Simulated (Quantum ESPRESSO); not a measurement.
**BAs: the gap against the share of exact exchange**

How does the gap of BAs depend on the share of exact exchange in a hybrid functional?

Method: DFT PBE, scalar-relativistic, plane waves, PseudoDojo norm-conserving pseudopotentials, table sr-pbe-0.4.1-standard, in the first sound run; inputs show where later runs differ, in Quantum ESPRESSO 7.5.

**1. The structure**

It takes space group F-43m (No. 216, cubic). Conventional cell: a = 4.777 Å, b = 4.777 Å, c = 4.777 Å, α = 90.00°, β = 90.00°, γ = 90.00°. Nearest to B lie 4 As at 2.07 Å. As has 4 B at 2.07 Å nearest. Farther neighbours are not listed.

**2. Ground state**

The semilocal ground state, on a finer mesh, as the point of departure.

Input file scf.in:

```
 &control
    calculation='scf',
    prefix='x',
    outdir='./tmp',
    pseudo_dir='./pseudo',
    tprnfor=.true.,
    tstress=.true.,
 /
 &system
    ibrav=0,
    nat=2,
    ntyp=2,
    ecutwfc=84.0,
    occupations='fixed',
    nbnd=11,
 /
 &electrons
    conv_thr=1.0d-12,
    mixing_beta=0.7,
    electron_maxstep=100,
 /
ATOMIC_SPECIES
 B      10.8100  B.upf
 As     74.9216  As.upf
CELL_PARAMETERS angstrom
     0.000000000    2.388500000    2.388500000
     2.388500000    0.000000000    2.388500000
     2.388500000    2.388500000    0.000000000
ATOMIC_POSITIONS crystal
 B      0.000000000   0.000000000   0.000000000
 As     0.750000000   0.750000000   0.750000000
K_POINTS automatic
 10 10 10 0 0 0
```

Launch:

```bash
$ OMP_NUM_THREADS=1 mpirun -n 8 pw.x -nk 8 -in scf.in > scf.out
```

The log of the run:

```text
Program PWSCF v.7.5

     This program is part of the open-source Quantum ESPRESSO suite
     for quantum simulation of materials; please cite
         "P. Giannozzi et al., J. Phys.:Condens. Matter 21 395502 (2009);
         "P. Giannozzi et al., J. Phys.:Condens. Matter 29 465901 (2017);
         "P. Giannozzi et al., J. Chem. Phys. 152 154105 (2020);
     in publications or presentations arising from this work. More details at

     Message from routine setup:
     using ibrav=0 with symmetry is DISCOURAGED, use correct ibrav instead

     G-vector sticks info
     --------------------
     sticks:   dense  smooth     PW     G-vecs:    dense   smooth      PW
     Sum         955     955    283                19195    19195    3143

     Using Slab Decomposition

     bravais-lattice index     =            0
     lattice parameter (alat)  =       6.3832  a.u.
     unit-cell volume          =     183.9087 (a.u.)^3
     number of atoms/cell      =            2
     number of atomic types    =            2
     number of electrons       =        18.00
     number of Kohn-Sham states=           11
     kinetic-energy cutoff     =      84.0000  Ry
     charge density cutoff     =     336.0000  Ry
     scf convergence threshold =      1.0E-12
     mixing beta               =       0.7000
     number of iterations used =            8  plain     mixing
     Exchange-correlation= PBE
                           (   1   4   3   4   0   0   0)

     celldm(1)=   6.383210  celldm(2)=   0.000000  celldm(3)=   0.000000
     celldm(4)=   0.000000  celldm(5)=   0.000000  celldm(6)=   0.000000

     crystal axes: (cart. coord. in units of alat)
               a(1) = (   0.000000   0.707107   0.707107 )
               a(2) = (   0.707107   0.000000   0.707107 )
               a(3) = (   0.707107   0.707107   0.000000 )

     reciprocal axes: (cart. coord. in units 2 pi/alat)
               b(1) = ( -0.707107  0.707107  0.707107 )
               b(2) = (  0.707107 -0.707107  0.707107 )
               b(3) = (  0.707107  0.707107 -0.707107 )

     PseudoPot. # 1 for B  read from file:
     ./pseudo/B.upf
     Pseudo is Norm-conserving + core correction, Zval =  3.0
     Using radial grid of 1534 points,  4 beta functions with:
                l(1) =   0
                l(2) =   0
                l(3) =   1
                l(4) =   1

     PseudoPot. # 2 for As read from file:
     ./pseudo/As.upf
     Pseudo is Norm-conserving + core correction, Zval = 15.0
     Using radial grid of 1358 points,  6 beta functions with:
                l(1) =   0
                l(2) =   0
                l(3) =   1
                l(4) =   1
                l(5) =   2
                l(6) =   2

     atomic species   valence    mass     pseudopotential
     B                 3.00    10.81000     B ( 1.00)
     As               15.00    74.92160     As( 1.00)

     24 Sym. Ops. (no inversion) found

   Cartesian axes

     site n.     atom                  positions (alat units)
         1        B      tau(   1) = (   0.0000000   0.0000000   0.0000000  )
         2        As     tau(   2) = (   1.0606602   1.0606602   1.0606602  )

     number of k points=    47
                       cart. coord. in units 2pi/alat
        k(    1) = (   0.0000000   0.0000000   0.0000000), wk =   0.0020000
        k(    2) = (   0.0707107   0.0707107  -0.0707107), wk =   0.0160000
        k(    3) = (   0.1414214   0.1414214  -0.1414214), wk =   0.0160000
        k(    4) = (   0.2121320   0.2121320  -0.2121320), wk =   0.0160000
        k(    5) = (   0.2828427   0.2828427  -0.2828427), wk =   0.0160000
        k(    6) = (  -0.3535534  -0.3535534   0.3535534), wk =   0.0080000
        k(    7) = (   0.1414214  -0.0000000   0.0000000), wk =   0.0120000
        k(    8) = (   0.2121320   0.0707107  -0.0707107), wk =   0.0480000
        k(    9) = (   0.2828427   0.1414214  -0.1414214), wk =   0.0480000
        k(   10) = (   0.3535534   0.2121320  -0.2121320), wk =   0.0480000
        k(   11) = (  -0.2828427  -0.4242641   0.4242641), wk =   0.0480000
        k(   12) = (  -0.2121320  -0.3535534   0.3535534), wk =   0.0480000
        k(   13) = (  -0.1414214  -0.2828427   0.2828427), wk =   0.0480000
        k(   14) = (  -0.0707107  -0.2121320   0.2121320), wk =   0.0480000
        k(   15) = (   0.0000000  -0.1414214   0.1414214), wk =   0.0240000
        k(   16) = (   0.2828427  -0.0000000   0.0000000), wk =   0.0120000
[...]
k(   40) = (   0.0000000  -0.2828427   0.4242641), wk =   0.0480000
        k(   41) = (  -0.1414214  -0.5656854   0.7071068), wk =   0.0480000
        k(   42) = (  -0.0707107  -0.4949747   0.6363961), wk =   0.0960000
        k(   43) = (   0.0000000  -0.4242641   0.5656854), wk =   0.0480000
        k(   44) = (  -0.7071068   0.1414214   0.0000000), wk =   0.0240000
        k(   45) = (  -0.1414214  -0.4242641   0.7071068), wk =   0.0480000
        k(   46) = (  -0.0707107  -0.3535534   0.6363961), wk =   0.0480000
        k(   47) = (  -0.7071068   0.2828427   0.0000000), wk =   0.0240000

     Dense  grid:    19195 G-vectors     FFT dimensions: (  40,  40,  40)

     Initial potential from superposition of free atoms

     starting charge      17.9995, renormalised to      18.0000
     Starting wfcs are   13 randomized atomic wfcs

     per-process dynamical memory:    18.5 Mb

     Self-consistent Calculation

     iteration #  1     ecut=    84.00 Ry     beta= 0.70
     Davidson diagonalization with overlap
     ethr =  1.00E-02,  avg # of iterations =  3.3

     Threshold (ethr) on eigenvalues was too large:
     Diagonalizing with lowered threshold

     Davidson diagonalization with overlap
     ethr =  7.80E-04,  avg # of iterations =  1.4

     total energy              =    -217.97798828 Ry
     estimated scf accuracy    <       0.14765098 Ry

     iteration #  2     ecut=    84.00 Ry     beta= 0.70
     Davidson diagonalization with overlap
     ethr =  8.20E-04,  avg # of iterations =  2.9

     total energy              =    -218.01296943 Ry
     estimated scf accuracy    <       0.03455639 Ry

     iteration #  3     ecut=    84.00 Ry     beta= 0.70
     Davidson diagonalization with overlap
     ethr =  1.92E-04,  avg # of iterations =  2.6

     total energy              =    -218.01876375 Ry
     estimated scf accuracy    <       0.00048106 Ry

     iteration #  4     ecut=    84.00 Ry     beta= 0.70
     Davidson diagonalization with overlap
     ethr =  2.67E-06,  avg # of iterations =  6.3

     total energy              =    -218.01892119 Ry
     estimated scf accuracy    <       0.00016737 Ry

[...]
iteration #  8     ecut=    84.00 Ry     beta= 0.70
     Davidson diagonalization with overlap
     ethr =  2.11E-12,  avg # of iterations =  5.0

     total energy              =    -218.01896184 Ry
     estimated scf accuracy    <          1.6E-09 Ry

     iteration #  9     ecut=    84.00 Ry     beta= 0.70
     Davidson diagonalization with overlap
     ethr =  2.11E-12,  avg # of iterations =  3.4

     total energy              =    -218.01896184 Ry
     estimated scf accuracy    <          1.8E-12 Ry

     iteration # 10     ecut=    84.00 Ry     beta= 0.70
     Davidson diagonalization with overlap
     ethr =  1.00E-13,  avg # of iterations =  2.7

     End of self-consistent calculation

          k = 0.0000 0.0000 0.0000 (  2421 PWs)   bands (ev):

   -24.5688 -24.5688 -24.5688 -24.5494 -24.5494  -4.0547  11.3421  11.3421
    11.3421  14.6346  14.6346

          k = 0.0707 0.0707-0.0707 (  2385 PWs)   bands (ev):

   -24.5684 -24.5680 -24.5680 -24.5494 -24.5494  -3.8906   9.9497  11.0415
    11.0415  14.7778  15.0317

          k = 0.1414 0.1414-0.1414 (  2409 PWs)   bands (ev):

   -24.5676 -24.5662 -24.5662 -24.5491 -24.5491  -3.4067   7.5879  10.4683
    10.4683  14.5614  15.7502

          k = 0.2121 0.2121-0.2121 (  2397 PWs)   bands (ev):

   -24.5667 -24.5645 -24.5645 -24.5482 -24.5482  -2.6394   5.2993   9.9609
     9.9609  14.2891  16.1566

          k = 0.2828 0.2828-0.2828 (  2407 PWs)   bands (ev):

   -24.5659 -24.5636 -24.5636 -24.5470 -24.5470  -1.7220   3.4265   9.6352
     9.6352  14.1062  16.1863

          k =-0.3536-0.3536 0.3536 (  2392 PWs)   bands (ev):

   -24.5656 -24.5634 -24.5634 -24.5465 -24.5465  -1.1872   2.5677   9.5244
     9.5244  14.0438  16.1491

          k = 0.1414-0.0000 0.0000 (  2381 PWs)   bands (ev):

   -24.5693 -24.5673 -24.5673 -24.5499 -24.5489  -3.8358  10.3472  10.5117
    10.5117  14.1314  15.7044

          k = 0.2121 0.0707-0.0707 (  2399 PWs)   bands (ev):

   -24.5691 -24.5656 -24.5654 -24.5503 -24.5482  -3.4575   8.3489   9.8833
    10.2334  14.2608  15.9136

          k = 0.2828 0.1414-0.1414 (  2393 PWs)   bands (ev):

   -24.5681 -24.5639 -24.5636 -24.5499 -24.5474  -2.7803   6.0799   9.4094
     9.6486  14.6123  15.9462

          k = 0.3536 0.2121-0.2121 (  2398 PWs)   bands (ev):

   -24.5667 -24.5631 -24.5625 -24.5488 -24.5465  -1.8895   4.0728   9.0825
     9.1754  14.6141  16.0374

          k =-0.2828-0.4243 0.4243 (  2396 PWs)   bands (ev):

   -24.5656 -24.5630 -24.5623 -24.5474 -24.5463  -1.1301   2.7909   8.6795
     9.2007  14.5890  16.0832

          k =-0.2121-0.3536 0.3536 (  2399 PWs)   bands (ev):

   -24.5654 -24.5632 -24.5625 -24.5473 -24.5468  -1.3232   3.0917   8.5001
     9.4720  14.6677  16.2576

          k =-0.1414-0.2828 0.2828 (  2405 PWs)   bands (ev):

   -24.5662 -24.5636 -24.5635 -24.5488 -24.5471  -2.2010   4.6990   8.5784
     9.9489  14.8425  16.2498

          k =-0.0707-0.2121 0.2121 (  2398 PWs)   bands (ev):

   -24.5674 -24.5653 -24.5645 -24.5497 -24.5480  -3.0377   6.8182   8.9393
    10.5437  15.0570  15.7332

          k = 0.0000-0.1414 0.1414 (  2387 PWs)   bands (ev):

   -24.5683 -24.5672 -24.5663 -24.5498 -24.5488  -3.6195   8.8954   9.7266
    11.0417  15.0700  15.1038

          k = 0.2828-0.0000 0.0000 (  2385 PWs)   bands (ev):

   -24.5706 -24.5633 -24.5633 -24.5513 -24.5474  -3.1870   8.3485   9.2155
     9.2155  13.3505  16.6853

          k = 0.3536 0.0707-0.0707 (  2390 PWs)   bands (ev):

[...]
k = 0.4243 0.1414-0.1414 (  2400 PWs)   bands (ev):

[...]
k =-0.2121-0.4950 0.4950 (  2390 PWs)   bands (ev):

[...]
k =-0.1414-0.4243 0.4243 (  2378 PWs)   bands (ev):

[...]
k =-0.0707-0.3536 0.3536 (  2396 PWs)   bands (ev):

[...]
k = 0.0000-0.2828 0.2828 (  2401 PWs)   bands (ev):

[...]
k = 0.4243 0.0000-0.0000 (  2397 PWs)   bands (ev):

[...]
k = 0.4950 0.0707-0.0707 (  2395 PWs)   bands (ev):

[...]
k =-0.1414-0.5657 0.5657 (  2384 PWs)   bands (ev):

[...]
k =-0.0707-0.4950 0.4950 (  2383 PWs)   bands (ev):

[...]
k =-0.0000-0.4243 0.4243 (  2373 PWs)   bands (ev):

[...]
k = 0.5657-0.0000 0.0000 (  2401 PWs)   bands (ev):

[...]
k =-0.0707-0.6364 0.6364 (  2393 PWs)   bands (ev):

[...]
k = 0.0000-0.5657 0.5657 (  2386 PWs)   bands (ev):

[...]
k =-0.7071 0.0000 0.0000 (  2402 PWs)   bands (ev):

[...]
k = 0.2828 0.1414 0.0000 (  2398 PWs)   bands (ev):

[...]
k = 0.3536 0.2121-0.0707 (  2393 PWs)   bands (ev):

[...]
k =-0.2828-0.4243 0.5657 (  2402 PWs)   bands (ev):

[...]
k =-0.2121-0.3536 0.4950 (  2390 PWs)   bands (ev):

[...]
k = 0.4243 0.1414-0.0000 (  2397 PWs)   bands (ev):

[...]
k =-0.2121-0.4950 0.6364 (  2392 PWs)   bands (ev):

[...]
k =-0.1414-0.4243 0.5657 (  2384 PWs)   bands (ev):

[...]
k =-0.0707-0.3536 0.4950 (  2387 PWs)   bands (ev):

[...]
k = 0.0000-0.2828 0.4243 (  2388 PWs)   bands (ev):

   -24.5663 -24.5625 -24.5589 -24.5502 -24.5467  -1.4364   4.6814   6.3433
     8.8046  15.5058  16.5932

          k =-0.1414-0.5657 0.7071 (  2392 PWs)   bands (ev):

   -24.5716 -24.5567 -24.5548 -24.5534 -24.5446  -0.6783   3.9698   6.8798
     7.2769  13.6061  14.5343

          k =-0.0707-0.4950 0.6364 (  2393 PWs)   bands (ev):

   -24.5695 -24.5576 -24.5543 -24.5526 -24.5453  -0.0195   3.3243   5.9405
     7.1697  14.1292  15.9060

          k = 0.0000-0.4243 0.5657 (  2380 PWs)   bands (ev):

   -24.5669 -24.5599 -24.5549 -24.5513 -24.5465  -0.0095   3.3776   5.3615
     7.5423  14.5340  17.9869

          k =-0.7071 0.1414 0.0000 (  2384 PWs)   bands (ev):

   -24.5720 -24.5550 -24.5547 -24.5528 -24.5443   0.1760   2.9634   6.7503
     6.8267  13.7738  13.8460

          k =-0.1414-0.4243 0.7071 (  2386 PWs)   bands (ev):

   -24.5669 -24.5609 -24.5549 -24.5515 -24.5461  -0.3482   3.7240   5.8861
     7.1902  15.7804  16.6769

          k =-0.0707-0.3536 0.6364 (  2390 PWs)   bands (ev):

   -24.5653 -24.5619 -24.5543 -24.5513 -24.5465   0.0598   3.3651   5.6555
     6.8515  16.0964  17.0832

          k =-0.7071 0.2828 0.0000 (  2396 PWs)   bands (ev):

   -24.5672 -24.5598 -24.5539 -24.5519 -24.5460   0.2664   3.2372   5.9948
     6.2460  15.8917  16.2209

     highest occupied, lowest unoccupied level (ev):    11.3421   12.5378

!    total energy              =    -218.01896184 Ry
     estimated scf accuracy    <          9.3E-13 Ry

     The total energy is the sum of the following terms:
     one-electron contribution =    -102.13039969 Ry
     hartree contribution      =      60.97137071 Ry
     xc contribution           =     -50.01781010 Ry
     ewald contribution        =    -126.84212275 Ry

     convergence has been achieved in  10 iterations

     Forces acting on atoms (cartesian axes, Ry/au):

     atom    1 type  1   force =    -0.00000000   -0.00000000    0.00000000
     atom    2 type  2   force =     0.00000000    0.00000000   -0.00000000

     Total force =     0.000000     Total SCF correction =     0.000000

     Computing stress (Cartesian axis) and pressure

          total   stress  (Ry/bohr**3)                   (kbar)     P=       27.43
   0.00018649   0.00000000   0.00000000           27.43        0.00        0.00
   0.00000000   0.00018649   0.00000000            0.00       27.43        0.00
   0.00000000   0.00000000   0.00018649            0.00        0.00       27.43

     Writing all to output data dir ./tmp/x.save/ :
     XML data file, charge density, pseudopotentials, collected wavefunctions

   JOB DONE.
```

Run time: 4.7 s. Hardware: 8 MPI ranks of Arm Neoverse V1, shared host; peak memory 0.08 GiB; 37 s of CPU time.

Numbers from this step:

```
free energy                  : -2966.2991 eV
energy per atom              : -1483.1495 eV
volume per atom              : 13.63 Å³
pressure                     : 2.743 GPa
gap on the ground-state mesh : 1.196 eV
```

At this level the gap is 1.20 eV on the k-mesh of the self-consistent run, which can miss the band edges.

(Continued in part 2 of 3.)

[Launcher and loader lines and one remark on files are left out of these logs.]

[Logs are printed without paths, hosts, clocks, repeated set-up lines and the standing remarks that a program may print on its own settings, such as how far it seeks lower states.]

[Hosts, paths, dates, database ids (printed as entryN), source tags and the programs' standing remarks are cut or masked in the printed files.]
